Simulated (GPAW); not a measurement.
# KI (Pm-3m): G0W0 with GPAW, start to end, part 2 of 2

How does a plane-wave GW calculation on KI (Pm-3m) run from the first input to the gap?

GPAW 26.7.0; LDA and many-body steps on it, plane waves. Known limits of the many-body steps: not at the basis limit; no spin-orbit coupling.

So far. Step 2 (Ground state): The gap is indirect, with the least direct gap 0.37 eV higher. Step 3 (Empty states on the mesh, 4×4×4 mesh, 138 bands): On this mesh the gap is 2.996 eV.

**4. Screening and self-energy, 4×4×4 mesh, 128 bands, screening to 80 eV**

G0W0 replaces the xc potential by the self-energy, built once from these orbitals. Only a window of levels is corrected, while the sums run over the empty bands that the input names.

This step: G0W0 on LDA, plane waves, PAW.

run.py reads:

```python
import json
import numpy as np
from gpaw.mpi import world
from gpaw.response.g0w0 import G0W0

gw = G0W0('full.gpw',
    filename='gw',
    kpts=[0, 7],
    bands=(6, 10),
    ecut=80,
    nbands=128,
    integrate_gamma='WS',
    ppa=True)
gw.calculate()
res = {mode: {k: v for k, v in r.items() if k != 'sigma_eskwn'}
       for mode, r in gw.all_results.items()}

if world.rank == 0:
    with open('result.json', 'w') as f:
        json.dump(res, f, default=lambda x: x.tolist())
```

Run with:

```bash
$ mpirun -n 4 gpaw python run.py
```

Numbers of over 12 decimals in the logs are rounded to 6 here.

What it wrote:

```text
Using integrator: PointIntegrator
FrequencyGridDescriptor(from 0.000+0.000j to 0.000+27.211j eV, 2 points)
Nonperiodic BCs:  [False False False]
Using integrator: PointIntegrator
FrequencyGridDescriptor(from 0.000+0.000j to 0.000+27.211j eV, 2 points)
Nonperiodic BCs:  [False False False]
  ___  _ _ _
 |   || | | |
 | | || | | |
 |__ ||_____|
 |___|

BZ k-points: Symmetries present (total): 48

  [... matrices ...]
64 k-points: 4 x 4 x 4 Monkhorst-Pack grid + [1/8,1/8,1/8]
10 k-points in the irreducible part of the Brillouin zone
       k-points in crystal coordinates                weights
   0:     0.00000000    0.00000000    0.00000000          1/64
   1:     0.25000000    0.00000000    0.00000000          6/64
   2:     0.25000000    0.25000000    0.00000000         12/64
   3:     0.25000000    0.25000000    0.25000000          8/64
   4:     0.50000000    0.00000000    0.00000000          3/64
   5:     0.50000000    0.25000000    0.00000000         12/64
   6:     0.50000000    0.25000000    0.25000000         12/64
   7:     0.50000000    0.50000000    0.00000000          3/64
   8:     0.50000000    0.50000000    0.25000000          6/64
   9:     0.50000000    0.50000000    0.50000000          1/64

Distributing spins, k-points and bands (1 x 2 x 4) over 4 processes
Number of blocks: 1

Quasi particle states:
k-points (IBZ indices): [0, 7]
Band range: (6, 10)
  [... matrices ...]
Computational parameters:
Plane wave cut-off: 80 eV
Number of bands: 128
Coulomb cutoff: None
Broadening: 0.1 eV

fxc modes: GW
Kernel: RPA
Using Godby-Needs plasmon-pole approximation:
  Fitting energy: i*E0, E0 = 1.000 Hartree
Summing all q:

Calculating screened Coulomb potential
No Coulomb truncation
FrequencyGridDescriptor(from 0.000+0.000j to 0.000+27.211j eV, 2 points)
Removing empty qpoint cache files...

Calculating chi0 body with:
    Ground state adapter containing:
    Number of spins: 1
    Number of kpoints: 64
    Number of irreducible kpoints: 10
    Number of completely occupied states: 8
    Number of partially occupied states: 8
    Occupied states memory: 1.130493 M / cpu

    Linear response parametrization:
    q_c: [0.0, 0.0, 0.0]
    Number of frequency points: 2
    Planewave cutoff: 80.0
    Number of bands: 128
    Number of planewaves: 123
    Broadening (eta): 1e-06
    comm.size: 4
    kncomm.size: 4
    blockcomm.size: 1

    Memory estimate of potentially large arrays:
        chi0_wGG: 0.461700 M / cpu
Integrating chi0 body.

Symmetries of q_c:
    Direct symmetries (Uq -> q): 48
    Indirect symmetries (TUq -> q): 0
In total 48 allowed symmetries.

  [... matrices ...]
10 groups of equivalent kpoints. 84.375% reduction.

Integral kind: response function
Integrating chi0 head and wings.

Symmetries of q_c:
    Direct symmetries (Uq -> q): 48
    Indirect symmetries (TUq -> q): 0
In total 48 allowed symmetries.

  [... matrices ...]
10 groups of equivalent kpoints. 84.375% reduction.

Integral kind: response function wings

Calculating chi0 body with:
    Ground state adapter containing:
    Number of spins: 1
    Number of kpoints: 64
    Number of irreducible kpoints: 10
    Number of completely occupied states: 8
    Number of partially occupied states: 8
    Occupied states memory: 1.130493 M / cpu

[... the further q-points ...]

Results:
f:      Occupation numbers
eps:     KS-eigenvalues [eV]
vxc:     KS vxc [eV]
exx:     Exact exchange [eV]
sigma:   Self-energies [eV]
dsigma:  Self-energy derivatives
Z:       Renormalization factors
qp:      QP-energies [eV]

k-point 0 (0): (0.000, 0.000, 0.000)                GW
band       f     eps     vxc     exx   sigma  dsigma       Z      qp
                                                                   GW
   6   1.000   1.234 -14.462 -17.222   1.521  -0.230   0.813   0.226
   7   1.000   1.234 -14.462 -17.222   1.520  -0.230   0.813   0.226
   8   0.000   4.599  -9.372  -5.125  -3.080  -0.178   0.849   5.591
   9   0.000   6.168  -8.356  -3.816  -3.183  -0.182   0.846   7.317

k-point 1 (7): (0.500, 0.500, 0.000)                GW
band       f     eps     vxc     exx   sigma  dsigma       Z      qp
                                                                   GW
   6   1.000  -0.140 -12.964 -16.278   1.788  -0.244   0.804  -1.367
   7   1.000   1.603 -14.958 -17.579   1.467  -0.228   0.815   0.663
   8   0.000   5.270  -8.069  -3.832  -3.128  -0.179   0.848   6.210
   9   0.000   7.097  -9.798  -4.868  -3.264  -0.184   0.845   8.505
```

Elapsed: 31 s, on 4 MPI ranks of Arm Neoverse V2, shared host; peak memory 1.1 GiB; 2 min of CPU time.

Numbers from this step:

```
G0W0 gap on the points computed              : 4.928 eV
least direct G0W0 gap on the computed points : 5.365 eV
Z at the valence top                         : 0.8145
Z at the conduction bottom                   : 0.8492
starting gap on the mesh                     : 2.996 eV
k of the valence top                         : 0.5, 0.5, 0
k of the conduction bottom                   : 0, 0, 0
```

The gap on the mesh goes from 3.00 eV to 4.93 eV, a correction of +1.93 eV.

Limits: finite bands, cutoff and mesh; no spin-orbit coupling. v1 is the top filled band, c1 the lowest empty one. The levels before and after the correction (eV, zero at the valence-band top of each column):

```csv
,conduction bottom,valence top
Kohn-Sham,3.00,0.00
G0W0,4.93,0.00
```

```
                    level  energy (eV)
Kohn-Sham         Γ v2-v1       -0.369
Kohn-Sham            Γ c1        2.996
Kohn-Sham            Γ c2        4.565
Kohn-Sham  (0.5 0.5 0) v2       -1.743
Kohn-Sham  (0.5 0.5 0) v1        0.000
Kohn-Sham  (0.5 0.5 0) c1        3.667
Kohn-Sham  (0.5 0.5 0) c2        5.494
     G0W0         Γ v2-v1       -0.437
     G0W0            Γ c1        4.928
     G0W0            Γ c2        6.654
     G0W0  (0.5 0.5 0) v2       -2.030
     G0W0  (0.5 0.5 0) v1        0.000
     G0W0  (0.5 0.5 0) c1        5.547
     G0W0  (0.5 0.5 0) c2        7.842
```

**5. Where the time went**

Times are wall times on 4 MPI ranks of Arm Neoverse V2, shared host, good to a factor of about two.

| step | time | share | memory (GiB) |
| --- | --- | --- | --- |
| ground state | 4.6 s | 9 % | 0.6 |
| empty states on the mesh | 16 s | 31 % | 1.5 |
| screening and self-energy | 31 s | 60 % | 1.1 |

**6. What came out**

| Property | Result |
| --- | --- |
| LDA gap | 3.00 eV, indirect |
| G0W0 gap on the mesh | 4.93 eV |
| GW settings | 4×4×4 mesh, 128 bands, screening to 80 eV, Godby-Needs plasmon pole |
| known limits | not at the basis limit; no spin-orbit coupling |

In words: G0W0 moves the gap on the mesh from 3.00 eV to 4.93 eV (+1.93 eV), with Z of 0.81 and 0.85 at the edges. Only 2 of the mesh's irreducible points were corrected, so a valley elsewhere could overtake. The dearest step here is «screening and self-energy». Bands and cutoff are finite, so the gap is not at the basis limit. The miss can reach some tenths of an eV and take either sign; the mesh is an error of its own. These stock PAW sets were not made for GW; the filled d or f shell of I lies in the frozen core, which bears on start and correction. In the G0W0 run levels were corrected at 2 k points alone, so a gap called «on the mesh» is the least over those, and an edge elsewhere would be missed. The many-body steps are scalar-relativistic: spin-orbit coupling is not in them.

[Paths, hosts, dates, memory and timing lines, banners, echoed tables and standing remarks are left out of the program output.]

[Logs are printed without paths, hosts, clocks, repeated set-up lines and the standing remarks that a program may print on its own settings, such as how far it seeks lower states.]

[Runs of the session that timed out or met a known fault of the program may be left out.]

[Hosts, paths, dates, database ids (printed as entryN), source tags and the programs' standing remarks are cut or masked in the printed files.]
